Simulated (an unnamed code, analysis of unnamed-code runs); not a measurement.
# Zero-phonon line of the H2 (N-V-N)- centre in diamond (r2SCAN)

Subject: H2 (N-V-N)- centre in diamond. Wanted: its zero-phonon line, in one set-up (r2SCAN, 216-site cell, r2SCAN lattice, 500 eV, k: the zone centre alone). The model is a cell of 216 host atoms with 1 site emptied, N put on another atom's site and N put on another atom's site. The excitation energy is a difference of total energies with one electron moved up within one spin channel. A meta-GGA costs about twice a GGA and mends lattice constants and part of the gap.

**The experiment.** Zero-phonon line: 1.25 eV, by optical spectroscopy, quoted from literature (“NV- - N+ pair centre in 1b diamond”, 2018, arxiv:1807.08889).

Program: the unnamed code. Level of theory: plane-wave PAW DFT, r2SCAN; relaxation of all atoms of a defect supercell. Results are calculated unless marked as measured.

## (1) Starting point

The cell holds 215 atoms: 213 C and 2 N. Its edges and angles: a = 10.681 Å, b = 10.681 Å, c = 10.681 Å, α = 90.0°, β = 90.0°, γ = 90.0°. It derives from C (space group Fd-3m). Nearest the centre at fractional (0.500, 0.500, 0.500): N108 at 1.54 Å, N109 at 1.54 Å, C110 at 1.54 Å, C111 at 1.54 Å, C105 at 2.52 Å, C106 at 2.52 Å, C128 at 2.52 Å, C113 at 2.52 Å. The cell carries charge −1.

The host's primitive cell comes from a first run (plane-wave PAW DFT, r2SCAN; relaxation of the host's cell and atoms): vectors of 2.517, 2.517 and 2.517 Å. That is 5.64 Å³ an atom, 0.5 % under the diffraction cell's volume. The supercell is built on it.

## (2) Relaxation, charge −1

Every later number rests on the structure around the defect, so the atoms are relaxed at the host's lattice first.

relax/input.yaml reads:

```yaml
relax:
  f_tol: 0.02
  max_steps: 80
  random_displacement: { amplitude: 0.02, seed: 924 }
crystal:
  lattice:
    - [10.68081151, 0.0, 0.0]
    - [0.0, 10.68081151, 0.0]
    - [0.0, 0.0, 10.68081151]
  atoms:
    - { symbol: C, position: [0.0, 0.0, 0.166666667] }
    - { symbol: C, position: [0.0, 0.166666667, 0.0] }
    - { symbol: C, position: [0.166666667, 0.0, 0.0] }
    - { symbol: C, position: [0.166666667, 0.166666667, 0.166666667] }
    - { symbol: C, position: [0.083333333, 0.083333333, 0.25] }
    - { symbol: C, position: [0.083333333, 0.25, 0.083333333] }
    - { symbol: C, position: [0.25, 0.083333333, 0.083333333] }
    - { symbol: C, position: [0.25, 0.25, 0.25] }
    - { symbol: C, position: [0.0, 0.0, 0.5] }
    - { symbol: C, position: [0.0, 0.166666667, 0.333333333] }
    - { symbol: C, position: [0.166666667, 0.0, 0.333333333] }
    - { symbol: C, position: [0.166666667, 0.166666667, 0.5] }
    - { symbol: C, position: [0.083333333, 0.083333333, 0.583333333] }
    - { symbol: C, position: [0.083333333, 0.25, 0.416666667] }
    - { symbol: C, position: [0.25, 0.083333333, 0.416666667] }
    - { symbol: C, position: [0.25, 0.25, 0.583333333] }
    - { symbol: C, position: [0.0, 0.0, 0.833333333] }
    - { symbol: C, position: [0.0, 0.166666667, 0.666666667] }
    - { symbol: C, position: [0.166666667, 0.0, 0.666666667] }
    - { symbol: C, position: [0.166666667, 0.166666667, 0.833333333] }
    - { symbol: C, position: [0.083333333, 0.083333333, 0.916666667] }
    - { symbol: C, position: [0.083333333, 0.25, 0.75] }
    - { symbol: C, position: [0.25, 0.083333333, 0.75] }
    - { symbol: C, position: [0.25, 0.25, 0.916666667] }
    - { symbol: C, position: [0.0, 0.333333333, 0.166666667] }
    - { symbol: C, position: [0.0, 0.5, 0.0] }
    - { symbol: C, position: [0.166666667, 0.333333333, 0.0] }
    - { symbol: C, position: [0.166666667, 0.5, 0.166666667] }
    - { symbol: C, position: [0.083333333, 0.416666667, 0.25] }
    - { symbol: C, position: [0.083333333, 0.583333333, 0.083333333] }
[... 77 lines left out ...]
    - { symbol: "N", position: [0.416666667, 0.416666667, 0.583333333] }
    - { symbol: "N", position: [0.416666667, 0.583333333, 0.416666667] }
[... 98 lines left out ...]
    - { symbol: C, position: [0.666666667, 0.666666667, 0.833333333] }
    - { symbol: C, position: [0.666666667, 0.833333333, 0.666666667] }
    - { symbol: C, position: [0.833333333, 0.666666667, 0.666666667] }
    - { symbol: C, position: [0.833333333, 0.833333333, 0.833333333] }
    - { symbol: C, position: [0.75, 0.75, 0.916666667] }
    - { symbol: C, position: [0.75, 0.916666667, 0.75] }
    - { symbol: C, position: [0.916666667, 0.75, 0.75] }
    - { symbol: C, position: [0.916666667, 0.916666667, 0.916666667] }
total_charge: -1
basis:
  ecutwfc: 500
  xc_grid: 2
hamiltonian:
  xc: r2scan
kpoints:
  mp_grid: { grid: [1, 1, 1] }
magnetization:
  spin_polarized: true
  initial_magnetization: 1
  spin_locking: { lock_magnetization: hard }
scf:
  occupations: { method: fermi_dirac, width: 0.01 }
  max_iter: 120
output:
  forces: true
checkpoint:
  write: "../relax.run"
  compress: false
  write_wavefunctions: true
  write_every: 100000
```

Command:

```bash
$ dft run input.yaml --threads 32 --pin off --max-ram 84787MiB --backend cuda --events-out ev --progress --plain --runs-dir out --max-vram 78GiB
```

Numbers of over 12 decimals in the logs are rounded to 6 here.

What it wrote:

```text
[... repeated set-up lines and file paths are left out, and long positions are rounded to six places ...]
Warning: This run holds its total moment fixed (magnetization.spin_locking.lock_magnetization: hard) and mixes its density by anderson or broyden (scf.mixing.algorithm, typed or taken by auto). [...]
Engine: dft, aarch64-unknown-linux-gnu
Pseudopotentials: kind: paw
Pseudopotential: C, paw, valence charge 4, recommended cutoff 500 eV (meta_gga), C.paw
Pseudopotential: N, paw, valence charge 5, recommended cutoff 500 eV (meta_gga), N.paw
Functional definition: r2SCAN
  parameter k0 = 0.174
  parameter k1 = 0.065
  parameter a1 = 4.9479
  exchange = r2scan_x(k0 = k0, k1 = k1, a1 = a1)
  correlation = r2scan_c
[...]
Crystal: 215 atoms, lattice volume = 1218.464 Å³
Basis set: ecut = 500 eV, 31103 PW (Γ), exchange–correlation on 160×160×160 points (8 copies of the dense FFT grid, shifted against one another)
Bands: 647, of which v1, the nominal top of the filled ones, is band 432 counted from 1 (431 counted from 0)
Symmetry: 1 space group operations
k-points: 1
Non-local potential: C, projectors of the file, l = 0: 2, l = 1: 2, l = 2: 1
Non-local potential: N, projectors of the file, l = 0: 2, l = 1: 2, l = 2: 1
PAW form: soft (Blöchl's): semilocal exchange-correlation on the pseudo side does not see the compensation charge
PAW frozen core: C, regenerated for the run's functional (the file was generated under x = pbe(κ = 0.804, μ = 0.219515), c = pbe(β = 0.066725))
PAW frozen core: N, regenerated for the run's functional (the file was generated under x = pbe(κ = 0.804, μ = 0.219515), c = pbe(β = 0.066725))
PAW one-centre angular grid: C, 302 points (default); XC on 239 of its mesh's 2573 points in the sphere
PAW one-centre angular grid: N, 302 points (default); XC on 160 Gauss nodes
Initial density: superposition of atomic densities (chi_scale 0.1, normalization cell, long waves kept (reshape's long-wave potential 0.35 eV rms))
Starting moments: Σ|m| = 1 μB on 215 of 215 sites
Initial wavefunctions: pseudopotential atomic-orbital guess
[...]
Functional: x = r2scan, c = r2scan; τ floored in thin density (d = 2e-4 eV/Å³)
SCF iter   1: F=—  HF=-54343.543489 eV  |Δ(HF+E_count)|=         —  Δρ=6.93e-2 (↑6.93e-2 ↓6.90e-2)  dr2=1.65e2  dr2_τ=1.28e1  dr2_m=2.43e-1  M=1.000 μB ∫|m|=1.005 μB  Hψ=5300
preconditioner: auto → Resta (q_TF=auto, 2.576 Å⁻¹)  ε∞=4.0  [insulator: Δε(μ)=0.507 eV  Ē_g=18.114 eV  σ=0.010 eV  W_gap=1.00  n_scr=364 (ndim 8)  ℏωp=31.3 eV  f_vac=0.000  D(μ)=0.00/eV (n_scr^D=0)  ε∞_Penn≈4.0]
spin=Collinear: Resta preconditioning applied to the charge; magnetization (m = ρ↑ − ρ↓) channel mixes plain (no charge-response kernel on spin).
SCF iter   2: F=—  HF=-54335.328795 eV  |Δ(HF+E_count)|=    8.21e0  Δρ=5.07e-2 (↑5.07e-2 ↓5.07e-2)  dr2=8.93e1  dr2_τ=4.49e-1  dr2_m=5.79e-3  M=1.000 μB ∫|m|=1.185 μB  Hψ=2417  κ⁻¹=1.0e0(r=1)
[...]
SCF iter  13: F=-54325.284959 eV  HF=-54325.284955 eV  |Δ(HF+E_count)|=   1.34e-5  Δρ=6.11e-6 (↑6.07e-6 ↓6.11e-6)  dr2=7.99e-7  dr2_τ=1.16e-8  dr2_m=5.70e-9  M=1.000 μB ∫|m|=1.241 μB  Hψ=2873
SCF 1 converged in 13 iterations: F = -54325.284959 eV  dr2 = 7.99e-7
  greatest PAW one-centre occupation: 0.804 electrons in one spin orbital (limit 2), on the N atom at site 107 (counted from 0), in its partial waves of l = 0
relax step   1: F+E_penalty+E_count = -54325.28495911 eV  Δ(F+E_penalty+E_count) = +0.000e0 eV  max|allowed force component| = 3.100e0 eV/Å  Δτ_max = 0.0000 Å  (13 SCF iters, dr2 threshold 1.00e-5 eV, accepted)
[... the SCF cycles and remarks between the steps are left out from here to the last step ...]
relax step   2: F+E_penalty+E_count = -54327.71223041 eV  Δ(F+E_penalty+E_count) = -2.427e0 eV  max|allowed force component| = 1.107e0 eV/Å  Δτ_max = 0.1286 Å  (9 SCF iters, dr2 threshold 1.00e-4 eV, accepted)
relax step   3: F+E_penalty+E_count = -54328.31423565 eV  Δ(F+E_penalty+E_count) = -6.020e-1 eV  max|allowed force component| = 5.032e-1 eV/Å  Δτ_max = 0.0537 Å  (8 SCF iters, dr2 threshold 7.66e-5 eV, accepted)
relax step   4: F+E_penalty+E_count = -54328.34593514 eV  Δ(F+E_penalty+E_count) = -3.170e-2 eV  max|allowed force component| = 5.963e-2 eV/Å  Δτ_max = 0.0163 Å  (6 SCF iters, dr2 threshold 3.23e-5 eV, accepted)
[...]
SCF iter   9: F=-54328.346778 eV  HF=-54328.346778 eV  |Δ(HF+E_count)|=   4.96e-9  Δρ=8.36e-7 (↑6.53e-7 ↓8.36e-7)  dr2=1.74e-8  dr2_τ=2.10e-10  dr2_m=7.93e-10  M=1.000 μB ∫|m|=1.261 μB  Hψ=2873
SCF 5 converged in 9 iterations: F = -54328.346778 eV  dr2 = 1.74e-8
[...]
relax step   5: F+E_penalty+E_count = -54328.34677779 eV  Δ(F+E_penalty+E_count) = -8.426e-4 eV  max|allowed force component| = 9.376e-3 eV/Å  Δτ_max = 0.0021 Å  (9 SCF iters, accepted)
[...]
NSCF: frozen V_eff on 1 k-points
the band table was solved once a step of the walk had ended and its energy, with any forces and stress, was formed, with the checks that follow a solve (6964 applications of the Hamiltonian). They found nothing against the state; [...]
[...]
iter 1 solved again at ethr=2.00e-12 eV; its pass at ethr=3.10e-3 eV (dr2=1.73e-8 eV) is discarded
SCF iter   1: F=—  HF=-54328.346778 eV  |Δ(HF+E_count)|=         —  Δρ=8.37e-7 (↑6.53e-7 ↓8.37e-7)  dr2=1.74e-8  dr2_τ=2.10e-10  dr2_m=7.96e-10  M=1.000 μB ∫|m|=1.261 μB  Hψ=4517
[...]
SCF iter   2: F=-54328.346778 eV  HF=-54328.346778 eV  |Δ(HF+E_count)|=   2.17e-9  Δρ=6.21e-7 (↑4.94e-7 ↓6.21e-7)  dr2=1.27e-8  dr2_τ=8.56e-11  dr2_m=2.00e-10  M=1.000 μB ∫|m|=1.261 μB  Hψ=2208
SCF 6 converged in 2 iterations: F = -54328.346778 eV  dr2 = 1.27e-8
[...]
NSCF: frozen V_eff on 1 k-points
the band table was solved once a step of the walk had ended and its energy, with any forces and stress, was formed, with the checks that follow a solve (4700 applications of the Hamiltonian). They found nothing against the state; [...]
SCF converged after 2 iterations
Stability not checked: this state was not tested for a lower state beside it, because the mixer in use, unlike msr1, does not test its closes by its own steps (another_mixer; see scf.mixing.algorithm and scf.lower_state_search)
Magnetization: 1.0000 μB (432.0000 up, 431.0000 down)
Absolute magnetization: 1.2607 μB (∫|ρ↑−ρ↓|, with the PAW one-centre terms)
Spin contamination: 0.0102 ħ² per cell (⟨S²⟩ above its minimum at these occupations)
Per-site moments (μB) at R_I (Å): [(-5.087601085359732e-6, 0.635728), (-5.103141082673178e-6, 0.635734), (8.195395826416917e-6, 0.635703), [... 6 left out ...]
Free energy (F): -54328.346778 eV
Harris-Foulkes:  -54328.346778 eV  (|F-HF|=3.67e-9)
Internal energy: -54328.346778 eV  (E = F + TS)
E sigma→0 (E₀):  -54328.346778 eV
Fermi energy:    16.191624 (↑ 16.549008, ↓ 16.103674) eV
--- Per-component energies (eV) ---
  E_band       = 3246.342306
  E_kinetic    = 19945.527268
  E_local      = -13388.796553  (includes V_loc(G=0)·N_el)
  E_nonlocal   = 5693.794546
  E_hartree    = 2994.686261
  E_xc         = -10347.025885
  E_vxc        = -14304.086156  (∫ρ·V_xc dr)
  E_paw        = -21716.550421  (= ΣΔE_a)
  E_vpaw       = -1445.667567  (= ΣTr[D̂ρ^β])
  E_aug_tail   = 0.000933  (compensation charges beyond the density's cutoff)
  E_vtau       = 756.197460  (kinetic-family band-sum trace: ∫τ·v_τ [+ j·A + Jᵃ·Aᵃ] dr)
  E_ewald      = -37504.646992
  E_core_change = -5.335935  (= ΣΔE_core)
  E_smearing   = -0.000000  (= −TS)
  E_closure    = -0.000000  (closes the sum)
  E_deformation_potential = -21.562289  (in the stress; not in F)
  Σ components = -54328.346778   (vs F -54328.346778, Δ=0.00e0)
--- Forces (eV/Å), atoms counted from 1 ---
  atom   1  C     -0.00099407    -0.00070937    -0.00050358
  atom   2  C     -0.00009865    -0.00127536     0.00087695
  [... 4 atoms left out ...]
  [... 209 more lines of this table ...]
  max |Σ_I F_I| component: 4.94e-3 eV/Å
--- Band table (eV) ---
  k-point 0 ↑: bands = ["-9.5361", "-8.6674", "-8.6059", "-8.4464", "-8.4450", "-8.3889", "-8.3359", "-7.8260", "-7.6989", "-7.4024", [... rest cut ...]
  k-point 0 ↓: bands = ["-9.5335", "-8.6655", "-8.6051", "-8.4453", "-8.4435", "-8.3840", "-8.3299", "-7.8252", "-7.6967", "-7.4021", [... rest cut ...]
--- Relaxed structure (5 steps of the walk, 5 accepted, 0 SCFs on fresh bases) ---
  F+E_penalty+E_count = -54328.34677779 eV   max|allowed force component| = 9.376e-3 eV/Å
  atoms:
    - { symbol: C, position: [-2.652070829365335e-5, 9.669113499749583e-5, 0.166757] }
    - { symbol: C, position: [-3.217802052453389e-5, 0.166650, 0.000198] }
    [... 4 atoms left out ...]
  [... 209 more lines of this table ...]
```

Wall time 11 s (1 × NVIDIA GB200 with 32 threads of Arm Neoverse V2, shared host); peak memory 2.5 GiB; 45 s of CPU time.

The steps of the relaxation:

```csv
step,energy less that of the first step (eV),largest force component (eV/Å)
1,0.0000,3.1001
2,-2.4273,1.1067
3,-3.0293,0.5032
4,-3.0610,0.0596
5,-3.0618,0.0094
```

The atoms that moved most (Å, from the sites as typed, ahead of the random displacement):

```csv
atom,dx,dy,dz,length
N108,-0.082,-0.080,0.081,0.140
N109,-0.082,0.081,-0.080,0.140
C110,0.076,-0.033,-0.033,0.089
C111,0.076,0.032,0.032,0.089
C138,0.018,-0.033,-0.033,0.050
C107,0.017,0.033,0.033,0.050
C106,0.005,0.044,0.007,0.044
C113,0.005,-0.043,-0.007,0.044
```

The atoms nearest to the centre after the run:

```csv
atom,distance (Å)
C111,1.623
C110,1.624
N109,1.681
N108,1.682
C107,2.471
C138,2.471
C200,2.506
C177,2.506
C185,2.506
C176,2.506
C106,2.509
C128,2.509
C113,2.510
C105,2.510
C130,2.511
C114,2.512
```

This step gave:

```
free energy                           : -54328.3468 eV
total moment                          : 1 μB
integral of the absolute spin density : 1.261 μB
spin contamination                    : 0.01024
```

The relaxation ends 14 meV an atom lower than the displaced start, with a largest force component of 0.0094 eV/Å.

(Continued in part 2 of 2.)

[Logs are printed without paths, hosts, clocks, repeated set-up lines and the standing remarks that a program may print on its own settings, such as how far it seeks lower states.]

[Hosts, paths, dates, database ids (printed as entryN), source tags and the programs' standing remarks are cut or masked in the printed files.]

[For some hosts the program warned that the k-mesh of the response run may be too coarse for force constants and the static dielectric constant; such warnings are not shown here.]
